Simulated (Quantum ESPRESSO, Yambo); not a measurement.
Four G0W0 runs on CaF2 (Fluorite).

It takes space group Fm-3m (No. 225, cubic). The conventional cell has a = 5.462 Å, b = 5.462 Å, c = 5.462 Å, α = 90.00°, β = 90.00°, γ = 90.00°. Nearest to Ca lie 8 F at 2.37 Å. Nearest to F lie 4 Ca at 2.37 Å. Farther neighbours and most contacts between anions are not listed.

```xyz
3
Lattice="0.0000 2.7310 2.7310 2.7310 0.0000 2.7310 2.7310 2.7310 0.0000" Properties=species:S:1:pos:R:3 pbc="T T T"
Ca    0.0000    0.0000    0.0000
F     1.3655    1.3655    1.3655
F     4.0965    4.0965    4.0965
```

The cell and positions come from the Crystallography Open Database and are kept as given unless a step says otherwise.

Program: Yambo 5.3.0; PBE start, 4×4×4 mesh, Godby-Needs plasmon pole.

```tsv
bands	screening cutoff (eV)	gap on the mesh (eV)
133	210.9	10.278
492	210.9	10.470
133	353.7	10.263
```

**Question.** If the two steps added up, what gap would 492 bands at 353.7 eV give? Do they add up?

From the first row, the second adds +0.192 eV and the third −0.015 eV, so the sum predicts 10.278 +0.192 −0.015 = 10.455 eV. The run gave 10.495 eV, +0.040 eV from that. They don't add up: at the higher cutoff the same bands are worth +0.232 eV. High empty states act through short-wavelength screening, so a band sum at a low cutoff levels off early.

Limits: not at the basis limit; coarse k mesh.

Measured cost of this study's runs, whether or not they are used above (PBE, CaF2, 3 atoms, cutoff 72 Ry), all on 4 MPI ranks of Arm Neoverse V1, shared host:

| program | run | k-mesh | bands | wall time |
| --- | --- | --- | --- | --- |
| Quantum ESPRESSO's pw.x | SCF | 6×6×6 | – | 4.6 s |
| Quantum ESPRESSO's pw.x | states at fixed density | 4×4×4 | 492 | 71 s |

Each time is that of one step. Some steps read the files of earlier runs, which need not all be listed here.

[Paths, hosts, dates, memory and timing lines, banners, echoed tables and standing remarks are left out of the program output.]

[Logs are printed without paths, hosts, clocks, repeated set-up lines and the standing remarks that a program may print on its own settings, such as how far it seeks lower states.]

[Runs of the session that timed out or met a known fault of the program may be left out.]

[Hosts, paths, dates, database ids (printed as entryN), source tags and the programs' standing remarks are cut or masked in the printed files.]

[This study's Quantum ESPRESSO runs used version 7.5.]
